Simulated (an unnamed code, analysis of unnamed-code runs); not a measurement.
# Charge state −1 of C_P in BP (F-43m)

Wanted: the geometry of C_P at charge −1 in BP (F-43m), and the states that it brings. We take a cell of 64 host atoms with 1 P taken out and 1 C put in.

Program: the unnamed code. Level of theory: plane-wave PAW DFT, r2SCAN; relaxation and single points of a defect supercell at fixed charge in a uniform background. Results are calculated unless marked as measured.

**1. The structure**

The cell holds 64 atoms: 32 B, 31 P and 1 C. Its edges and angles: a = 9.073 Å, b = 9.073 Å, c = 9.073 Å, α = 90.0°, β = 90.0°, γ = 90.0°. It derives from BP (space group F-43m). Nearest the centre at fractional (0.375, 0.375, 0.375): C8 at 0.00 Å, B12 at 1.96 Å, B19 at 1.96 Å, B34 at 1.96 Å, B57 at 1.96 Å, P7 at 3.21 Å, P6 at 3.21 Å, P5 at 3.21 Å. The cell carries charge −1.

Structure file:

```xyz
64
Lattice="9.0728 0.0000 0.0000 0.0000 0.0000 -9.0728 0.0000 9.0728 0.0000" Properties=species:S:1:pos:R:3 pbc="T T T"
B     0.0000    0.0000    0.0000
B     0.0000    2.2682   -2.2682
B     2.2682    2.2682    0.0000
B     2.2682    0.0000   -2.2682
P     1.1341    3.4023   -1.1341
P     1.1341    1.1341   -3.4023
P     3.4023    1.1341   -1.1341
C     3.4023    3.4023   -3.4023
B     0.0000    4.5364    0.0000
B     0.0000    6.8046   -2.2682
B     2.2682    6.8046    0.0000
B     2.2682    4.5364   -2.2682
P     1.1341    7.9387   -1.1341
P     1.1341    5.6705   -3.4023
P     3.4023    5.6705   -1.1341
P     3.4023    7.9387   -3.4023
B     0.0000    0.0000   -4.5364
B     0.0000    2.2682   -6.8046
B     2.2682    2.2682   -4.5364
B     2.2682    0.0000   -6.8046
P     1.1341    3.4023   -5.6705
P     1.1341    1.1341   -7.9387
P     3.4023    1.1341   -5.6705
P     3.4023    3.4023   -7.9387
B     0.0000    4.5364   -4.5364
B     0.0000    6.8046   -6.8046
B     2.2682    6.8046   -4.5364
B     2.2682    4.5364   -6.8046
P     1.1341    7.9387   -5.6705
P     1.1341    5.6705   -7.9387
P     3.4023    5.6705   -5.6705
P     3.4023    7.9387   -7.9387
B     4.5364    0.0000    0.0000
B     4.5364    2.2682   -2.2682
B     6.8046    2.2682    0.0000
B     6.8046    0.0000   -2.2682
P     5.6705    3.4023   -1.1341
P     5.6705    1.1341   -3.4023
P     7.9387    1.1341   -1.1341
P     7.9387    3.4023   -3.4023
B     4.5364    4.5364    0.0000
B     4.5364    6.8046   -2.2682
B     6.8046    6.8046    0.0000
B     6.8046    4.5364   -2.2682
P     5.6705    7.9387   -1.1341
P     5.6705    5.6705   -3.4023
P     7.9387    5.6705   -1.1341
P     7.9387    7.9387   -3.4023
B     4.5364    0.0000   -4.5364
B     4.5364    2.2682   -6.8046
B     6.8046    2.2682   -4.5364
B     6.8046    0.0000   -6.8046
P     5.6705    3.4023   -5.6705
P     5.6705    1.1341   -7.9387
P     7.9387    1.1341   -5.6705
P     7.9387    3.4023   -7.9387
B     4.5364    4.5364   -4.5364
B     4.5364    6.8046   -6.8046
B     6.8046    6.8046   -4.5364
B     6.8046    4.5364   -6.8046
P     5.6705    7.9387   -5.6705
P     5.6705    5.6705   -7.9387
P     7.9387    5.6705   -5.6705
P     7.9387    7.9387   -7.9387
```

Known beforehand: the electronic dielectric constant, 9.30, and the static one, 9.45, computed on the host (DFPT, PBEsol, on the LDA cell), and a cell off the functional's own equilibrium shifts the ionic part.

The cell's shortest repeat is 9.1 Å.

**2. Geometry, r2SCAN**

Each atom starts 0.05 Å or so off its site in a random direction: a symmetric start keeps its symmetry, and would miss off-centre moves and Jahn–Teller distortions. Forces are taken at the zone centre alone. The cell holds 1 electron more than the neutral one, with a uniform background that keeps it neutral on the whole.

Contents of qm1.relax_smeared/input.yaml:

```yaml
crystal:
  lattice:
    - [4.53640391, 0.0, 0.0]
    - [0.0, 0.0, -4.53640391]
    - [0.0, 4.53640391, 0.0]
  atoms:
    - { symbol: B, position: [0.0, 0.0, 0.0] }
    - { symbol: B, position: [0.0, 0.5, 0.5] }
    - { symbol: B, position: [0.5, 0.0, 0.5] }
    - { symbol: B, position: [0.5, 0.5, 0.0] }
    - { symbol: P, position: [0.25, 0.25, 0.75] }
    - { symbol: P, position: [0.25, 0.75, 0.25] }
    - { symbol: P, position: [0.75, 0.25, 0.25] }
    - { symbol: P, position: [0.75, 0.75, 0.75] }
  supercell: [2, 2, 2]
  defects: [{ substitution: { at: 7, symbol: C } }]
total_charge: -1
basis:
  ecutwfc: 500
  xc_grid: 2
hamiltonian:
  xc: r2scan
kpoints:
  mp_grid: { grid: [1, 1, 1] }
scf:
  occupations: { method: fermi_dirac, width: 0.01 }
  max_iter: 60
output:
  forces: true
  charged_corrections: { epsilon: 9.3, static_epsilon: 9.45 }
relax:
  f_tol: 0.01
  max_steps: 80
  random_displacement: { amplitude: 0.05, seed: 9035 }
checkpoint:
  write: "../qm1.relax_smeared.run"
  compress: false
  write_wavefunctions: true
  write_every: 100000
```

Started as:

```
dft run input.yaml --threads 4 --pin off --max-ram 7536MiB --backend cpu --events-out ev --progress --plain --runs-dir out
```

Numbers of over 12 decimals in the logs are rounded to 6 here.

Output:

```text
[... repeated set-up lines and file paths are left out, and long positions are rounded to six places ...]
Engine: dft, aarch64-unknown-linux-gnu
Pseudopotentials: kind: paw
Pseudopotential: B, paw, valence charge 3, recommended cutoff 500 eV (meta_gga), B.paw
Pseudopotential: P, paw, valence charge 5, recommended cutoff 500 eV (meta_gga), P.paw
Pseudopotential: C, paw, valence charge 4, recommended cutoff 500 eV (meta_gga), C.paw
Functional definition: r2SCAN
  parameter k0 = 0.174
  parameter k1 = 0.065
  parameter a1 = 4.9479
  exchange = r2scan_x(k0 = k0, k1 = k1, a1 = a1)
  correlation = r2scan_c
Crystal: 64 atoms, lattice volume = 746.836 Å³
Basis set: ecut = 500 eV, 18949 PW (Γ), exchange–correlation on 144×144×144 points (8 copies of the dense FFT grid, shifted against one another)
Bands: 192, of which v1, the nominal top of the filled ones, is band 128 counted from 1 (127 counted from 0)
Symmetry: 1 space group operations
k-points: 1
Non-local potential: B, projectors of the file, l = 0: 2, l = 1: 2, l = 2: 1
Non-local potential: P, projectors of the file, l = 0: 2, l = 1: 2, l = 2: 2
Non-local potential: C, projectors of the file, l = 0: 2, l = 1: 2, l = 2: 1
PAW form: soft (Blöchl's): semilocal exchange-correlation on the pseudo side does not see the compensation charge
PAW frozen core: B, regenerated for the run's functional (the file was generated under x = pbe(κ = 0.804, μ = 0.219515), c = pbe(β = 0.066725))
PAW frozen core: P, regenerated for the run's functional (the file was generated under x = pbe(κ = 0.804, μ = 0.219515), c = pbe(β = 0.066725))
PAW frozen core: C, regenerated for the run's functional (the file was generated under x = pbe(κ = 0.804, μ = 0.219515), c = pbe(β = 0.066725))
PAW one-centre angular grid: B, 302 points (default); XC on 160 Gauss nodes
PAW one-centre angular grid: P, 302 points (default); XC on 160 Gauss nodes
PAW one-centre angular grid: C, 302 points (default); XC on 239 of its mesh's 2573 points in the sphere
Initial density: superposition of atomic densities (neutral atoms scaled as one to the charged cell's electrons: chi_scale 0, normalization atom), corrected by the library's trained network
Initial wavefunctions: pseudopotential atomic-orbital guess
Functional: x = r2scan, c = r2scan; τ floored in thin density (d = 2e-4 eV/Å³)
SCF iter   1: F=—  HF=-28803.586975 eV  |F-HF|=—  |Δ(HF+E_count)|=         —  Δρ=5.80e-3  dr2=1.74e-1  dr2_τ=4.54e0  ethr=1.77e-3  ⟨swp⟩=7.0  Hψ=980  notcnv=0  defer=26
preconditioner: auto → Resta (q_TF=auto, 2.282 Å⁻¹)  ε∞=4.6  [insulator: Δε(μ)=1.157 eV  Ē_g=11.383 eV  σ=0.010 eV  W_gap=1.00  n_scr=146 (ndim 8)  ℏωp=21.7 eV  f_vac=0.000  D(μ)=0.00/eV (n_scr^D=0)  ε∞_Penn≈4.6]
SCF iter   2: F=—  HF=-28804.846051 eV  |F-HF|=—  |Δ(HF+E_count)|=    1.26e0  Δρ=4.07e-3  dr2=6.64e-2  dr2_τ=1.42e-3  ethr=6.80e-5  ⟨swp⟩=3.0  Hψ=359  notcnv=0  defer=59
SCF iter   3: F=—  HF=-28804.855446 eV  |F-HF|=—  |Δ(HF+E_count)|=   9.40e-3  Δρ=5.36e-4  dr2=3.01e-3  dr2_τ=1.01e-3  ethr=2.59e-5  ⟨swp⟩=3.0  Hψ=244  notcnv=0  defer=59
SCF iter   4: F=—  HF=-28804.855199 eV  |F-HF|=—  |Δ(HF+E_count)|=   2.46e-4  Δρ=2.68e-4  dr2=3.44e-4  dr2_τ=3.22e-5  ethr=1.18e-6  ⟨swp⟩=3.0  Hψ=246  notcnv=0  defer=59
SCF iter   5: F=—  HF=-28804.855874 eV  |F-HF|=—  |Δ(HF+E_count)|=   6.74e-4  Δρ=9.05e-5  dr2=8.55e-5  dr2_τ=1.01e-5  ethr=1.34e-7  ⟨swp⟩=2.0  Hψ=298  notcnv=0  defer=59
SCF iter   6: F=—  HF=-28804.855866 eV  |F-HF|=—  |Δ(HF+E_count)|=   7.39e-6  Δρ=2.23e-5  dr2=3.22e-6  dr2_τ=6.13e-7  ethr=3.34e-8  ⟨swp⟩=3.0  Hψ=241  notcnv=0  defer=59
SCF iter   7: F=-28804.855868 eV  HF=-28804.855868 eV  |F-HF|=3.40e-8  |Δ(HF+E_count)|=   1.57e-6  Δρ=5.66e-6  dr2=1.97e-7  dr2_τ=2.56e-8  ethr=9.77e-10  ⟨swp⟩=4.0  Hψ=549  notcnv=0
SCF 1 converged in 7 iterations: F = -28804.855868 eV  dr2 = 1.97e-7
  greatest PAW one-centre occupation: 0.772 electrons in one spin orbital (limit 2), on the P atom at site 13 (counted from 0), in its partial waves of l = 0
relax step   1: F+E_penalty+E_count = -28804.85586776 eV  Δ(F+E_penalty+E_count) = +0.000e0 eV  max|allowed force component| = 2.787e0 eV/Å  Δτ_max = 0.0000 Å  (7 SCF iters, dr2 threshold 2.50e-6 eV, accepted)
[... the SCF cycles and remarks between the steps are left out from here to the last step ...]
relax step   2: F+E_penalty+E_count = -28807.32340999 eV  Δ(F+E_penalty+E_count) = -2.468e0 eV  max|allowed force component| = 1.332e0 eV/Å  Δτ_max = 0.1763 Å  (6 SCF iters, dr2 threshold 1.00e-4 eV, accepted)
relax step   3: F+E_penalty+E_count = -28807.92963535 eV  Δ(F+E_penalty+E_count) = -6.062e-1 eV  max|allowed force component| = 9.464e-2 eV/Å  Δτ_max = 0.0958 Å  (5 SCF iters, dr2 threshold 1.00e-4 eV, accepted)
relax step   4: F+E_penalty+E_count = -28807.93367504 eV  Δ(F+E_penalty+E_count) = -4.040e-3 eV  max|allowed force component| = 1.338e-2 eV/Å  Δτ_max = 0.0109 Å  (5 SCF iters, dr2 threshold 5.60e-7 eV, accepted)
SCF iter   1: F=—  HF=-28807.933143 eV  |F-HF|=—  |Δ(HF+E_count)|=         —  Δρ=6.34e-5  dr2=3.55e-5  dr2_τ=1.24e-5  ethr=1.62e-7  ⟨swp⟩=4.0  Hψ=447  notcnv=0  defer=58
SCF iter   2: F=—  HF=-28807.933733 eV  |F-HF|=—  |Δ(HF+E_count)|=   5.91e-4  Δρ=3.11e-5  dr2=5.68e-6  dr2_τ=1.85e-7  ethr=1.38e-8  ⟨swp⟩=2.0  Hψ=323  notcnv=0  defer=58
SCF iter   3: F=—  HF=-28807.933733 eV  |F-HF|=—  |Δ(HF+E_count)|=   2.13e-7  Δρ=8.26e-6  dr2=3.26e-7  dr2_τ=2.20e-8  ethr=2.22e-9  ⟨swp⟩=2.0  Hψ=218  notcnv=0  defer=58
SCF iter   4: F=-28807.933733 eV  HF=-28807.933733 eV  |F-HF|=1.20e-9  |Δ(HF+E_count)|=   6.41e-8  Δρ=1.20e-6  dr2=1.02e-8  dr2_τ=8.29e-10  ethr=3.91e-11  ⟨swp⟩=5.0  Hψ=603  notcnv=0
SCF 5 converged in 4 iterations: F = -28807.933733 eV  dr2 = 1.02e-8
relax step   5: F+E_penalty+E_count = -28807.93373317 eV  Δ(F+E_penalty+E_count) = -5.813e-5 eV  max|allowed force component| = 2.348e-4 eV/Å  Δτ_max = 0.0010 Å  (4 SCF iters, accepted)
NSCF: frozen V_eff on 1 k-points
the band table was solved once a step of the walk had ended and its energy, with any forces and stress, was formed, with the checks that follow a solve (1075 applications of the Hamiltonian). They found nothing against the state; [...]
iter 1 solved again at ethr=3.94e-12 eV; its pass at ethr=3.10e-3 eV (dr2=1.01e-8 eV) is discarded
SCF iter   1: F=—  HF=-28807.933733 eV  |F-HF|=—  |Δ(HF+E_count)|=         —  Δρ=1.20e-6  dr2=1.02e-8  dr2_τ=8.31e-10  ethr=3.94e-12  ⟨swp⟩=1.0  Hψ=534  notcnv=0
SCF iter   2: F=-28807.933733 eV  HF=-28807.933733 eV  |F-HF|=1.28e-9  |Δ(HF+E_count)|=   1.94e-9  Δρ=7.15e-7  dr2=3.34e-9  dr2_τ=8.67e-11  ethr=3.94e-12  ⟨swp⟩=3.0  Hψ=430  notcnv=0
SCF 6 converged in 2 iterations: F = -28807.933733 eV  dr2 = 3.34e-9
NSCF: frozen V_eff on 1 k-points
the band table was solved once a step of the walk had ended and its energy, with any forces and stress, was formed, with the checks that follow a solve (716 applications of the Hamiltonian). They found nothing against the state; [...]
SCF converged after 2 iterations
Free energy (F): -28807.933733 eV
Harris-Foulkes:  -28807.933733 eV  (|F-HF|=1.28e-9)
Internal energy: -28807.933733 eV  (E = F + TS)
E sigma→0 (E₀):  -28807.933733 eV
Fermi energy:    9.938835 eV
--- Per-component energies (eV) ---
  E_band       = 605.987428
  E_kinetic    = 3926.471644
  E_local      = -2229.916927  (includes V_loc(G=0)·N_el)
  E_nonlocal   = 1403.200691
  E_hartree    = 576.873033
  E_xc         = -2909.921408
  E_vxc        = -3467.987219  (∫ρ·V_xc dr)
  E_paw        = -20511.451375  (= ΣΔE_a)
  E_vpaw       = -338.211820  (= ΣTr[D̂ρ^β])
  E_aug_tail   = -0.000030  (compensation charges beyond the density's cutoff)
  E_vtau       = 158.685120  (kinetic-family band-sum trace: ∫τ·v_τ [+ j·A + Jᵃ·Aᵃ] dr)
  E_ewald      = -9059.758335
  E_core_change = -3.431027  (= ΣΔE_core)
  E_smearing   = -0.000000  (= −TS)
  E_closure    = 0.000000  (closes the sum)
  E_deformation_potential = -16.096907  (in the stress; not in F)
  Σ components = -28807.933733   (vs F -28807.933733, Δ=0.00e0)
--- Forces (eV/Å), atoms counted from 1 ---
  atom   1  B     -0.00007325    -0.00005133     0.00008489
  atom   2  B     -0.00004978    -0.00000880     0.00000404
  [... 2 atoms left out ...]
  atom   5  P      0.00016002    -0.00008679    -0.00005707
  [... 2 atoms left out ...]
  atom   8  C      0.00000119    -0.00004159     0.00010316
  [... 3 atoms left out ...]
  atom  12  B      0.00005537     0.00003535     0.00006110
  [... 1 atom left out ...]
  atom  14  P      0.00010653    -0.00011490    -0.00011372
  atom  15  P      0.00005610    -0.00005760    -0.00005787
  [... 3 atoms left out ...]
  atom  19  B     -0.00013554    -0.00008085    -0.00005103
  [... 3 atoms left out ...]
  atom  23  P      0.00013487     0.00003969     0.00007909
  [... 7 atoms left out ...]
  atom  31  P     -0.00003198    -0.00013296     0.00010597
  [... 2 atoms left out ...]
  atom  34  B      0.00009475    -0.00008930     0.00008160
  [... 22 atoms left out ...]
  atom  57  B      0.00004269     0.00011880    -0.00010282
  [... 7 atoms left out ...]
  max |Σ_I F_I| component: 1.17e-3 eV/Å
--- Charged-cell corrections in eV (Makov–Payne, q = -1.000 e, ε = 9.450) ---
  F (periodic)     = -28807.933733  (uncorrected; the corrections below are reported, never added to it)
  E_corr1          = +0.238261  (monopole, q²α_M/2εL)
  F Makov-Payne    = -28807.695472  (F + E_corr1; no measured alignment; for a localised charge, not one spread in a band: unchecked)
  no potential alignment in this run, which stands beside a crystal: run the host's input off dft write-host-input, and read the two finished runs by dft place-levels (neither reads a slab, a wire or a sheet, whose cell leaves a vacuum)
--- Band table (eV) ---
  k-point 0: bands = ["-7.1000", "-5.5532", "-5.5532", "-5.5470", [... 184 left out ...] "16.0712", "16.0712", "16.0712", "16.1174"]
--- Relaxed structure (5 steps of the walk, 5 accepted, 0 SCFs on fresh bases) ---
  F+E_penalty+E_count = -28807.93373317 eV   max|allowed force component| = 2.348e-4 eV/Å
  atoms:
    - { symbol: B, position: [9.850696228839808e-5, -0.000300, -0.000182] }
    - { symbol: B, position: [0.000376, 0.249336, 0.249455] }
    [... 2 atoms left out ...]
    - { symbol: P, position: [0.129084, 0.128688, 0.374336] }
    [... 2 atoms left out ...]
    - { symbol: C, position: [0.375099, 0.374701, 0.374820] }
    [... 3 atoms left out ...]
    - { symbol: B, position: [0.265528, 0.265131, 0.484390] }
    [... 1 atom left out ...]
    - { symbol: P, position: [0.129085, 0.375184, 0.620834] }
    - { symbol: P, position: [0.375582, 0.128687, 0.620833] }
    [... 3 atoms left out ...]
    - { symbol: B, position: [0.265529, 0.484271, 0.265250] }
    [... 3 atoms left out ...]
    - { symbol: P, position: [0.375582, 0.620714, 0.128806] }
    [... 7 atoms left out ...]
    - { symbol: P, position: [0.374616, 0.620715, 0.620834] }
    [... 2 atoms left out ...]
    - { symbol: B, position: [0.484669, 0.265132, 0.265250] }
    [... 22 atoms left out ...]
    - { symbol: B, position: [0.484669, 0.484271, 0.484389] }
    [... 7 atoms left out ...]
```

Wall time 34 s (4 threads of Arm Neoverse V2, shared host); peak memory 1.1 GiB; 2.1 min of CPU time.

Step by step:

| step | energy less that of the first step (eV) | largest force component (eV/Å) |
| --- | --- | --- |
| 1 | 0.0000 | 2.7873 |
| 2 | -2.4675 | 1.3318 |
| 3 | -3.0738 | 0.0946 |
| 4 | -3.0778 | 0.0134 |
| 5 | -3.0779 | 0.0002 |

The atoms that moved most (Å, from the sites as typed, ahead of the random displacement, the mean shift of all atoms taken out):

| atom | dx | dy | dz | length |
| --- | --- | --- | --- | --- |
| B19 | 0.140 | 0.140 | 0.140 | 0.242 |
| B34 | -0.140 | 0.140 | -0.140 | 0.242 |
| B57 | -0.140 | -0.140 | 0.140 | 0.242 |
| B12 | 0.140 | -0.140 | -0.140 | 0.242 |
| P15 | 0.004 | -0.036 | -0.036 | 0.051 |
| P23 | 0.004 | 0.036 | 0.036 | 0.051 |
| P7 | -0.004 | 0.036 | -0.036 | 0.051 |
| P37 | -0.036 | 0.004 | -0.036 | 0.051 |

The largest force component ends at 0.0002 eV/Å, within the tolerance of 0.01 eV/Å. The energy fell by 3.08 eV, counted from the randomly displaced start.

Neighbours of C8 at the end:

| atom | distance (Å) |
| --- | --- |
| B19 | 1.722 |
| B57 | 1.722 |
| B34 | 1.722 |
| B12 | 1.722 |
| P15 | 3.157 |
| P23 | 3.157 |
| P21 | 3.157 |
| P31 | 3.157 |
| P7 | 3.157 |
| P37 | 3.157 |
| P14 | 3.157 |
| P46 | 3.157 |
| P53 | 3.157 |
| P6 | 3.157 |
| P5 | 3.157 |
| P38 | 3.157 |

(Continued in part 2 of 2.)

[Logs are printed without paths, hosts, clocks, repeated set-up lines and the standing remarks that a program may print on its own settings, such as how far it seeks lower states.]

[Hosts, paths, dates, database ids (printed as entryN), source tags and the programs' standing remarks are cut or masked in the printed files.]

[A defect's name tells the site on which it was built; relaxed atoms can leave that site.]

[For some hosts the program warned that the k-mesh of the response run may be too coarse for force constants and the static dielectric constant; such warnings are not shown here.]
